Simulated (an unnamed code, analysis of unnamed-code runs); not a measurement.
# TaAlO4 (C2/m), nudged elastic band: V_O hop (2.6 Å) (q = 0), part 2 of 3

Aim: the barrier of one jump in TaAlO4 (C2/m) at charge 0: V_O hop (2.6 Å). The model is a cell of 48 host atoms with 1 O taken out; O is the atom that moves.

unnamed code; plane-wave PAW DFT, LDA; nudged elastic band between two relaxed defect structures.

So far: Starting point; Relaxation of the start point, charge 0; Relaxation of the end point, charge 0.

## Step 4: Nudged elastic band, charge 0

7 movable images are laid between the ends on straight lines. Each image feels the true force across the path and a spring force along it. The highest image is set to climb to the top of the path.

This step: plane-wave PAW DFT, LDA; nudged elastic band between two relaxed defect structures.

q0.neb/input.yaml

```yaml
crystal:
  lattice:
    - [-1.95138912, 3.74990732, 6.0985647]
    - [10.10038375, 0.0, 6.10059767]
    - [12.05177288, 3.74990732, 0.00203297]
  atoms:
    - { symbol: Ta, position: [0.06278273, 0.1687245, 0.43605663] }
    - { symbol: Ta, position: [0.06366985, 0.16778791, 0.93598869] }
    - { symbol: Ta, position: [0.56255108, 0.67090452, 0.43713857] }
    - { symbol: Ta, position: [0.56350556, 0.66797471, 0.93679924] }
    - { symbol: Ta, position: [0.43623436, 0.332471, 0.06212998] }
    - { symbol: Ta, position: [0.43628268, 0.33238712, 0.56325777] }
    - { symbol: Ta, position: [0.93585167, 0.83088411, 0.06368932] }
    - { symbol: Ta, position: [0.93751479, 0.83120931, 0.56339273] }
    - { symbol: Al, position: [0.31012756, 0.51087417, 0.18991579] }
    - { symbol: Al, position: [0.30996212, 0.51019811, 0.68969334] }
    - { symbol: Al, position: [0.81018294, 0.01130399, 0.18955129] }
    - { symbol: Al, position: [0.80960822, 0.01135609, 0.68941683] }
    - { symbol: Al, position: [0.18586138, 0.99339531, 0.30479687] }
    - { symbol: Al, position: [0.18980296, 0.98861912, 0.80972265] }
    - { symbol: Al, position: [0.68823047, 0.48923884, 0.31134513] }
    - { symbol: Al, position: [0.69502389, 0.48426475, 0.81395314] }
    - { symbol: O, position: [0.27994585, 0.92511615, 0.21824271] }
    - { symbol: O, position: [0.28075572, 0.92151987, 0.71882704] }
    - { symbol: O, position: [0.78094013, 0.42265687, 0.21860698] }
    - { symbol: O, position: [0.78136796, 0.42367281, 0.71975191] }
    - { symbol: O, position: [0.21778422, 0.57753602, 0.2813486] }
    - { symbol: O, position: [0.2224706, 0.58136012, 0.77717538] }
    - { symbol: O, position: [0.72020268, 0.0796794, 0.2794458] }
    - { symbol: O, position: [0.71817123, 0.07707449, 0.78177703] }
    - { symbol: O, position: [0.40481079, 0.46198023, 0.09605005] }
    - { symbol: O, position: [0.40361735, 0.4636614, 0.5959927] }
    - { symbol: O, position: [0.90444906, 0.96338646, 0.09512607] }
    - { symbol: O, position: [0.90351606, 0.96327796, 0.59474716] }
    - { symbol: O, position: [0.09765106, 0.03567945, 0.40486599] }
    - { symbol: O, position: [0.09559428, 0.03686856, 0.90389427] }
    - { symbol: O, position: [0.59222852, 0.53477526, 0.40744646] }
    - { symbol: O, position: [0.59480775, 0.53850662, 0.90202726] }
    - { symbol: O, position: [0.30460004, 0.16886535, 0.18871199] }
    - { symbol: O, position: [0.30722998, 0.1661112, 0.69226549] }
    - { symbol: O, position: [0.80609208, 0.66632157, 0.19345638] }
    - { symbol: O, position: [0.81094326, 0.66253611, 0.69508363] }
    - { symbol: O, position: [0.19228411, 0.3336615, 0.30741911] }
    - { symbol: O, position: [0.19233161, 0.33367273, 0.8072934] }
    - { symbol: O, position: [0.6925139, 0.8357488, 0.30723111] }
    - { symbol: O, position: [0.69210777, 0.83381367, 0.80723865] }
    - { symbol: O, position: [0.06342436, 0.79712108, 0.43973514] }
    - { symbol: O, position: [0.0600074, 0.79701892, 0.93953662] }
    - { symbol: O, position: [0.56009543, 0.29727543, 0.43942514] }
    - { symbol: O, position: [0.55995034, 0.30062539, 0.93624358] }
    - { symbol: O, position: [0.4390016, 0.70238641, 0.06054196] }
    - { symbol: O, position: [0.93836871, 0.2018632, 0.06139639] }
    - { symbol: O, position: [0.93902262, 0.20236346, 0.56053825] }
basis:
  ecutwfc: 420
  xc_grid: 2
hamiltonian:
  xc: lda
kpoints:
  mp_grid: { grid: [1, 1, 1] }
scf:
  occupations: { method: fixed }
  max_iter: 60
output:
  forces: true
neb:
  images: 7
  f_tol: 0.03
  climbing: true
  initial_path: linear
  max_iterations: 45
  order_check: false
  final_atoms:
    - { symbol: Ta, position: [0.06320139, 0.16774775, 0.43639001] }
    - { symbol: Ta, position: [0.0628038, 0.16670104, 0.93670369] }
    - { symbol: Ta, position: [0.56241128, 0.66716404, 0.43711334] }
[... 6 atom lines left out ...]
    - { symbol: Al, position: [0.31384607, 0.50541208, 0.68566437] }
[... 2 atom lines left out ...]
    - { symbol: Al, position: [0.18791617, 0.98823274, 0.30914943] }
[... 2 atom lines left out ...]
    - { symbol: Al, position: [0.69036264, 0.48578377, 0.81159782] }
    - { symbol: O, position: [0.28062958, 0.92064725, 0.21902686] }
[... 2 atom lines left out ...]
    - { symbol: O, position: [0.78048028, 0.42077989, 0.71889573] }
[... 1 atom line left out ...]
    - { symbol: O, position: [0.21827192, 0.57487973, 0.78124992] }
[... 3 atom lines left out ...]
    - { symbol: O, position: [0.43820257, 0.6968515, 0.56131088] }
[... 4 atom lines left out ...]
    - { symbol: O, position: [0.59242926, 0.5339552, 0.40716562] }
[... 6 atom lines left out ...]
    - { symbol: O, position: [0.19356065, 0.33144917, 0.80592984] }
[... 2 atom lines left out ...]
    - { symbol: O, position: [0.06074541, 0.795121, 0.43889207] }
[... 2 atom lines left out ...]
    - { symbol: O, position: [0.56062204, 0.29523777, 0.93877655] }
[... 2 atom lines left out ...]
    - { symbol: O, position: [0.9398903, 0.2021512, 0.56053888] }
```

Command:

```console
$ dft run input.yaml --threads 4 --pin off --max-ram 7536MiB --backend cpu --events-out ev --progress --plain --runs-dir out
```

Numbers of over 12 decimals in the logs are rounded to 6 here.

Log:

```text
[...]
Warning: neb: disabling space-group detection — the band's intermediate images generally break the endpoint symmetry, so no spatial operation reduces the k-mesh or symmetrises the density, except that a semilocal band can use its path's symmetry ahead of [...]
[...]
parallel-image band execution: 2 concurrent image workers
NEB image 0
Crystal: 47 atoms, lattice volume = 551.255 Å³
Basis set: ecut = 420 eV, 10815 PW (Γ), exchange–correlation on 100×160×180 points (8 copies of the dense FFT grid, shifted against one another)
Bands: 204, of which v1, the nominal top of the filled ones, is band 157 counted from 1 (156 counted from 0)
Symmetry: 1 space group operations
k-points: 1
[...]
SCF iter   1: F=—  HF=-98839.086046 eV  |F-HF|=—  |Δ(HF+E_count)|=         —  Δρ=2.07e-2  dr2=2.60e0  ethr=1.77e-3  ⟨swp⟩=6.0  Hψ=747  notcnv=0  defer=44
[...]
SCF iter  11: F=-98838.438804 eV  HF=-98838.438804 eV  |F-HF|=3.16e-9  |Δ(HF+E_count)|=   5.44e-9  Δρ=1.91e-6  dr2=2.23e-8  ethr=3.18e-11  ⟨swp⟩=4.0  Hψ=581  notcnv=0
SCF 1 converged in 11 iterations: F = -98838.438804 eV  dr2 = 2.23e-8
[...]
NSCF: frozen V_eff on 1 k-points
NEB image 8
SCF iter   1: F=—  HF=-98839.008218 eV  |F-HF|=—  |Δ(HF+E_count)|=         —  Δρ=2.07e-2  dr2=2.37e0  ethr=1.77e-3  ⟨swp⟩=6.0  Hψ=743  notcnv=0  defer=45
[...]
SCF iter  11: F=-98838.439238 eV  HF=-98838.439238 eV  |F-HF|=2.20e-9  |Δ(HF+E_count)|=   2.47e-8  Δρ=1.87e-6  dr2=2.68e-8  ethr=3.18e-11  ⟨swp⟩=4.0  Hψ=612  notcnv=0
SCF 2 converged in 11 iterations: F = -98838.439238 eV  dr2 = 2.68e-8
[...]
NEB end point (image 0): max|allowed force component| = 1.437e-2 eV/Å (the criterion of neb.relax_end_points is 1.000e-2)
NEB end point (image 8): max|allowed force component| = 7.954e-3 eV/Å (the criterion of neb.relax_end_points is 1.000e-2)
NEB image 1
SCF iter   1: F=—  HF=-98838.154667 eV  |F-HF|=—  |Δ(HF+E_count)|=         —  Δρ=2.14e-2  dr2=3.12e0  ethr=1.77e-3  ⟨swp⟩=6.0  Hψ=755  notcnv=0  defer=45
[...]
SCF iter  11: F=-98837.343339 eV  HF=-98837.343339 eV  |F-HF|=7.74e-9  |Δ(HF+E_count)|=   1.38e-7  Δρ=2.47e-6  dr2=3.73e-8  ethr=3.18e-11  ⟨swp⟩=4.0  Hψ=606  notcnv=0
SCF 3 converged in 11 iterations: F = -98837.343339 eV  dr2 = 3.73e-8
NEB image 2
SCF iter   1: F=—  HF=-98835.673784 eV  |F-HF|=—  |Δ(HF+E_count)|=         —  Δρ=2.20e-2  dr2=3.78e0  ethr=1.77e-3  ⟨swp⟩=5.0  Hψ=764  notcnv=0  defer=43
[...]
SCF iter  12: F=-98834.703161 eV  HF=-98834.703161 eV  |F-HF|=9.46e-10  |Δ(HF+E_count)|=   5.06e-8  Δρ=1.60e-6  dr2=1.98e-8  ethr=3.18e-11  ⟨swp⟩=4.0  Hψ=614  notcnv=0
SCF 4 converged in 12 iterations: F = -98834.703161 eV  dr2 = 1.98e-8
NEB image 3
SCF iter   1: F=—  HF=-98832.835822 eV  |F-HF|=—  |Δ(HF+E_count)|=         —  Δρ=2.23e-2  dr2=3.59e0  ethr=1.77e-3  ⟨swp⟩=5.0  Hψ=763  notcnv=0  defer=44
[...]
SCF iter  12: F=-98831.963378 eV  HF=-98831.963378 eV  |F-HF|=2.43e-9  |Δ(HF+E_count)|=   4.18e-8  Δρ=1.47e-6  dr2=1.61e-8  ethr=3.18e-11  ⟨swp⟩=3.0  Hψ=758  notcnv=0
SCF 5 converged in 12 iterations: F = -98831.963378 eV  dr2 = 1.61e-8
NEB image 4
SCF iter   1: F=—  HF=-98831.938859 eV  |F-HF|=—  |Δ(HF+E_count)|=         —  Δρ=2.26e-2  dr2=3.31e0  ethr=1.77e-3  ⟨swp⟩=6.0  Hψ=770  notcnv=0  defer=44
[...]
SCF iter  12: F=-98831.143938 eV  HF=-98831.143939 eV  |F-HF|=8.86e-9  |Δ(HF+E_count)|=   2.45e-8  Δρ=1.92e-6  dr2=2.98e-8  ethr=3.18e-11  ⟨swp⟩=3.0  Hψ=716  notcnv=0
SCF 6 converged in 12 iterations: F = -98831.143938 eV  dr2 = 2.98e-8
NEB image 5
SCF iter   1: F=—  HF=-98833.721259 eV  |F-HF|=—  |Δ(HF+E_count)|=         —  Δρ=2.22e-2  dr2=3.49e0  ethr=1.77e-3  ⟨swp⟩=6.0  Hψ=779  notcnv=0  defer=43
[...]
SCF iter  12: F=-98832.889685 eV  HF=-98832.889685 eV  |F-HF|=2.39e-9  |Δ(HF+E_count)|=   1.46e-8  Δρ=1.46e-6  dr2=1.45e-8  ethr=3.18e-11  ⟨swp⟩=4.0  Hψ=599  notcnv=0
SCF 7 converged in 12 iterations: F = -98832.889685 eV  dr2 = 1.45e-8
NEB image 6
SCF iter   1: F=—  HF=-98836.424993 eV  |F-HF|=—  |Δ(HF+E_count)|=         —  Δρ=2.13e-2  dr2=2.92e0  ethr=1.77e-3  ⟨swp⟩=6.0  Hψ=726  notcnv=0  defer=45
[...]
SCF iter  11: F=-98835.697181 eV  HF=-98835.697181 eV  |F-HF|=3.93e-10  |Δ(HF+E_count)|=   1.52e-8  Δρ=3.15e-6  dr2=6.04e-8  ethr=3.18e-11  ⟨swp⟩=3.0  Hψ=756  notcnv=0
SCF 8 converged in 11 iterations: F = -98835.697181 eV  dr2 = 6.04e-8
NEB image 7
SCF iter   1: F=—  HF=-98838.392562 eV  |F-HF|=—  |Δ(HF+E_count)|=         —  Δρ=2.09e-2  dr2=2.55e0  ethr=1.77e-3  ⟨swp⟩=6.0  Hψ=758  notcnv=0  defer=45
[...]
SCF iter  11: F=-98837.769324 eV  HF=-98837.769324 eV  |F-HF|=5.82e-10  |Δ(HF+E_count)|=   3.91e-9  Δρ=2.45e-6  dr2=4.20e-8  ethr=3.18e-11  ⟨swp⟩=3.0  Hψ=709  notcnv=0
SCF 9 converged in 11 iterations: F = -98837.769324 eV  dr2 = 4.20e-8
NEB iter   1: max|band force component| = 1.932e1 eV/Å  barrier→ = 7.2949 eV  barrier← = 7.2953 eV  Δτ_max = 0.1363 Å  (103 SCF iters)
NEB image 1
[...]
SCF iter   9: F=-98837.694969 eV  HF=-98837.694969 eV  |F-HF|=7.22e-9  |Δ(HF+E_count)|=   2.71e-8  Δρ=2.36e-6  dr2=3.84e-8  ethr=3.18e-11  ⟨swp⟩=3.0  Hψ=745  notcnv=0
SCF 10 converged in 9 iterations: F = -98837.694969 eV  dr2 = 3.84e-8
NEB image 2
[...]
SCF iter  10: F=-98835.646801 eV  HF=-98835.646801 eV  |F-HF|=9.40e-9  |Δ(HF+E_count)|=   3.17e-8  Δρ=2.08e-6  dr2=2.62e-8  ethr=3.18e-11  ⟨swp⟩=4.0  Hψ=605  notcnv=0
SCF 11 converged in 10 iterations: F = -98835.646801 eV  dr2 = 2.62e-8
NEB image 3
[...]
SCF iter  11: F=-98834.035313 eV  HF=-98834.035313 eV  |F-HF|=1.92e-9  |Δ(HF+E_count)|=   1.41e-8  Δρ=1.55e-6  dr2=1.66e-8  ethr=3.18e-11  ⟨swp⟩=4.0  Hψ=619  notcnv=0
SCF 12 converged in 11 iterations: F = -98834.035313 eV  dr2 = 1.66e-8
NEB image 4
[...]
SCF iter  11: F=-98833.791633 eV  HF=-98833.791633 eV  |F-HF|=3.20e-10  |Δ(HF+E_count)|=   1.46e-9  Δρ=1.30e-6  dr2=1.17e-8  ethr=3.18e-11  ⟨swp⟩=4.0  Hψ=585  notcnv=0
SCF 13 converged in 11 iterations: F = -98833.791633 eV  dr2 = 1.17e-8
NEB image 5
[...]
SCF iter  10: F=-98834.902037 eV  HF=-98834.902037 eV  |F-HF|=1.02e-8  |Δ(HF+E_count)|=   3.09e-8  Δρ=2.68e-6  dr2=3.96e-8  ethr=3.18e-11  ⟨swp⟩=5.0  Hψ=606  notcnv=0
SCF 14 converged in 10 iterations: F = -98834.902037 eV  dr2 = 3.96e-8
NEB image 6
[...]
NEB image 1
[...]
SCF iter   6: F=-98837.955964 eV  HF=-98837.955964 eV  |F-HF|=0.00e0  |Δ(HF+E_count)|=   3.60e-8  Δρ=1.16e-6  dr2=7.90e-9  ethr=3.18e-11  ⟨swp⟩=4.0  Hψ=632  notcnv=0
SCF 66 converged in 6 iterations: F = -98837.955964 eV  dr2 = 7.90e-9
NEB image 2
[...]
SCF iter   6: F=-98835.739814 eV  HF=-98835.739814 eV  |F-HF|=4.73e-8  |Δ(HF+E_count)|=   1.26e-8  Δρ=3.47e-6  dr2=6.79e-8  ethr=3.18e-11  ⟨swp⟩=4.0  Hψ=641  notcnv=0
SCF 67 converged in 6 iterations: F = -98835.739814 eV  dr2 = 6.79e-8
NEB image 3
[...]
SCF iter   6: F=-98834.818377 eV  HF=-98834.818377 eV  |F-HF|=3.39e-8  |Δ(HF+E_count)|=   5.22e-8  Δρ=3.11e-6  dr2=5.65e-8  ethr=3.18e-11  ⟨swp⟩=4.0  Hψ=644  notcnv=0
SCF 68 converged in 6 iterations: F = -98834.818377 eV  dr2 = 5.65e-8
NEB image 4
[...]
SCF iter   6: F=-98835.296901 eV  HF=-98835.296901 eV  |F-HF|=6.50e-9  |Δ(HF+E_count)|=   3.92e-8  Δρ=2.07e-6  dr2=2.46e-8  ethr=3.18e-11  ⟨swp⟩=4.0  Hψ=636  notcnv=0
SCF 69 converged in 6 iterations: F = -98835.296901 eV  dr2 = 2.46e-8
NEB image 5
[...]
SCF iter   6: F=-98836.482052 eV  HF=-98836.482052 eV  |F-HF|=1.78e-9  |Δ(HF+E_count)|=   3.85e-8  Δρ=1.71e-6  dr2=1.66e-8  ethr=3.18e-11  ⟨swp⟩=4.0  Hψ=612  notcnv=0
SCF 70 converged in 6 iterations: F = -98836.482052 eV  dr2 = 1.66e-8
NEB image 6
[...]
SCF iter   6: F=-98837.712341 eV  HF=-98837.712341 eV  |F-HF|=5.82e-11  |Δ(HF+E_count)|=   2.40e-8  Δρ=1.44e-6  dr2=1.11e-8  ethr=3.18e-11  ⟨swp⟩=4.0  Hψ=609  notcnv=0
SCF 71 converged in 6 iterations: F = -98837.712341 eV  dr2 = 1.11e-8
NEB image 7
[...]
SCF iter   5: F=-98838.325651 eV  HF=-98838.325651 eV  |F-HF|=6.46e-8  |Δ(HF+E_count)|=   3.23e-8  Δρ=4.21e-6  dr2=9.97e-8  ethr=3.18e-11  ⟨swp⟩=4.0  Hψ=644  notcnv=0
SCF 72 converged in 5 iterations: F = -98838.325651 eV  dr2 = 9.97e-8
NEB image 1
[...]
NEB image 2
[...]
NEB image 4
[...]
NEB image 5
[...]
NEB image 6
[...]
NEB image 7
[...]
NEB image 3
[...]
the band table was solved once a step of the walk had ended and its energy, with any forces and stress, was formed, with the checks that follow a solve (988 applications of the Hamiltonian). They found nothing against the state; [...]
NEB iter  10: max|band force component| = 2.358e-2 eV/Å  barrier→ = 3.6204 eV  barrier← = 3.6209 eV  CI = image 3  Δτ_max = 0.0000 Å  (41 SCF iters)
SCF converged after 6 iterations
Free energy (F): -98834.818377 eV
[...]
Internal energy: -98834.818377 eV  (E = F + TS)
E sigma→0 (E₀):  -98834.818377 eV
Fermi energy:    10.225227 eV
[...]
--- Forces (eV/Å), atoms counted from 1 ---
  atom   1  Ta     0.00382528    -0.00333750     0.00274070
  atom   2  Ta     0.00641186    -0.00002349     0.00407358
  atom   3  Ta    -0.00179033    -0.00006107    -0.02337731
  [... 6 atoms left out ...]
  atom  10  Al    -0.01009569    -0.00005309     0.01501476
  [... 2 atoms left out ...]
  atom  13  Al     0.00186468    -0.00502164    -0.00109531
  [... 2 atoms left out ...]
  atom  16  Al     0.00183980     0.00501395    -0.00111155
  atom  17  O     -0.00171753     0.00030580    -0.00034359
  [... 2 atoms left out ...]
  atom  20  O     -0.00170252    -0.00024255    -0.00032634
  [... 5 atoms left out ...]
  atom  26  O     -0.00590567     0.00002042     0.00421107
  [... 4 atoms left out ...]
  atom  31  O     -0.00465455     0.00002136     0.01015235
  [... 9 atoms left out ...]
  atom  41  O      0.00238560    -0.00095904    -0.00021035
  [... 2 atoms left out ...]
  atom  44  O      0.00241134     0.00096451    -0.00021242
  [... 3 atoms left out ...]
  max |Σ_I F_I| component: 5.38e-5 eV/Å
--- Band table (eV) ---
[...]
this run last wrote the band of iteration 10 to <dir>
--- NEB band (9 images, 10 band iterations, 627 SCF iterations) ---
  forward barrier  = 3.620427 eV
  backward barrier = 3.620861 eV
  climbing image's point = of an order that was not read
  energies are F+E_penalty+E_count in eV, relative to image 0
  image     s (Å)  Δ vs image 0  max|band force component| (eV/Å)
      0    0.0000      0.000000                                 —
      1    0.4619      0.482840                          2.031e-2
      2    0.9238      2.698990                          1.965e-2
  *   3    1.3857      3.620427                          2.358e-2
      4    1.7555      3.141903                          1.839e-2
      5    2.1255      1.956753                          1.343e-2
      6    2.4956      0.726463                          1.809e-2
      7    2.8658      0.113154                          8.141e-3
      8    3.2361     -0.000434                                 —
  climbing-image geometry (image 3):
  cell:  # Å, volume = 551.2550 Å³
    - [-1.95138912, 3.74990732, 6.0985647]
    - [10.10038375, 0.0, 6.10059767]
    - [12.05177288, 3.74990732, 0.00203297]
  atoms:
    - { symbol: Ta, position: [0.068181, 0.170344, 0.433226] }
    - { symbol: Ta, position: [0.059766, 0.161914, 0.939812] }
    - { symbol: Ta, position: [0.563822, 0.656808, 0.435757] }
    - { symbol: Ta, position: [0.566351, 0.672174, 0.931396] }
    - { symbol: Ta, position: [0.433584, 0.326449, 0.072444] }
    - { symbol: Ta, position: [0.441249, 0.326353, 0.558329] }
    - { symbol: Ta, position: [0.938862, 0.833197, 0.060715] }
    - { symbol: Ta, position: [0.927133, 0.832900, 0.565993] }
    - { symbol: Al, position: [0.311934, 0.516393, 0.184853] }
    - { symbol: Al, position: [0.285553, 0.498073, 0.714026] }
    - { symbol: Al, position: [0.803316, 0.003766, 0.196262] }
    - { symbol: Al, position: [0.814724, 0.013605, 0.687642] }
    - { symbol: Al, position: [0.173466, 0.997408, 0.300478] }
    - { symbol: Al, position: [0.194180, 0.994015, 0.805396] }
    - { symbol: Al, position: [0.696430, 0.488968, 0.303146] }
    - { symbol: Al, position: [0.699102, 0.471774, 0.826113] }
    - { symbol: O, position: [0.283785, 0.934431, 0.212172] }
    - { symbol: O, position: [0.285964, 0.928817, 0.713612] }
    - { symbol: O, position: [0.784793, 0.422158, 0.214784] }
    - { symbol: O, position: [0.787403, 0.430810, 0.715793] }
    - { symbol: O, position: [0.221848, 0.579751, 0.277097] }
    - { symbol: O, position: [0.208324, 0.570865, 0.791254] }
    - { symbol: O, position: [0.713398, 0.076832, 0.286179] }
    - { symbol: O, position: [0.722480, 0.079119, 0.777729] }
    - { symbol: O, position: [0.405383, 0.467911, 0.092563] }
    - { symbol: O, position: [0.415546, 0.559809, 0.584026] }
    - { symbol: O, position: [0.903160, 0.962541, 0.096417] }
    - { symbol: O, position: [0.907014, 0.966281, 0.594194] }
    - { symbol: O, position: [0.100983, 0.026894, 0.412307] }
    - { symbol: O, position: [0.094799, 0.034568, 0.904778] }
    - { symbol: O, position: [0.603510, 0.535501, 0.396062] }
    - { symbol: O, position: [0.587271, 0.540606, 0.898595] }
    - { symbol: O, position: [0.305290, 0.158701, 0.203195] }
    - { symbol: O, position: [0.303528, 0.174489, 0.696050] }
    - { symbol: O, position: [0.812874, 0.665880, 0.186702] }
    - { symbol: O, position: [0.796384, 0.667607, 0.694289] }
    - { symbol: O, position: [0.195283, 0.337399, 0.301425] }
    - { symbol: O, position: [0.194586, 0.321184, 0.804987] }
    - { symbol: O, position: [0.692122, 0.830027, 0.307456] }
    - { symbol: O, position: [0.698151, 0.834531, 0.804294] }
    - { symbol: O, position: [0.051587, 0.798528, 0.445188] }
    - { symbol: O, position: [0.063750, 0.800391, 0.935827] }
    - { symbol: O, position: [0.568173, 0.301109, 0.431404] }
    - { symbol: O, position: [0.554390, 0.295726, 0.947989] }
    - { symbol: O, position: [0.443552, 0.707319, 0.053806] }
    - { symbol: O, position: [0.934093, 0.197659, 0.065486] }
    - { symbol: O, position: [0.945771, 0.205100, 0.556024] }
```

Wall time 87 s (4 threads of AMD EPYC 9R45, shared host); peak memory 1.3 GiB; 4.9 min of CPU time.

In the SCF lines HF is the Harris–Foulkes energy and dr2 the Hartree energy of the density residual, in eV; the loop may stop once dr2 is under the threshold and the program's other checks hold. Hψ counts applications of the Hamiltonian.

Images along the path:

```csv
image,path (Å),energy (eV),"O26: x, y, z (Å)"
0,0.000,0.0000,"11.078, 3.748, 5.291"
1,0.462,0.4828,"11.222, 3.748, 5.464"
2,0.924,2.6990,"11.542, 3.748, 5.710"
3,1.386,3.6204,"11.882, 3.748, 5.951"
4,1.756,3.1419,"12.170, 3.748, 6.172"
5,2.125,1.9568,"12.452, 3.748, 6.397"
6,2.496,0.7265,"12.713, 3.748, 6.614"
7,2.866,0.1132,"12.903, 3.748, 6.807"
8,3.236,-0.0004,"12.948, 3.748, 6.925"
```

Numbers from this step:

- free energy: -98834.8184 eV
- barrier forward: 3.620 eV
- barrier backward: 3.621 eV
- end less start: -4.34e-4 eV
- hop length: 2.483 Å

Track of the atom that was set to move:

```csv
image,x (Å),y (Å),z (Å),nearest neighbour,distance (Å)
0,11.08,3.748,5.291,Al,1.805
1,11.22,3.748,5.464,Al,1.817
2,11.54,3.748,5.71,Al,1.732
3,11.88,3.748,5.951,Al,1.673
4,12.17,3.748,6.172,Al,1.669
5,12.45,3.748,6.397,Al,1.711
6,12.71,3.748,6.614,Al,1.788
7,12.9,3.748,6.807,Al,1.877
8,12.95,3.748,6.925,Al,1.936
```

The band met its tolerance of 0.03 eV/Å after 10 iterations, with image 3 on top (the start counts as 0). O26, which moves farthest between the ends, has 1 Al at 1.81 Å and 1 Ta at 1.88 Å nearest at the start and 1 Al at 1.67 Å and 1 Ta at 1.85 Å at the top.

(Part 2 of 3 ends here.)

[Logs are printed without paths, hosts, clocks, repeated set-up lines and the standing remarks that a program may print on its own settings, such as how far it seeks lower states.]

[Hosts, paths, dates, database ids (printed as entryN), source tags and the programs' standing remarks are cut or masked in the printed files.]
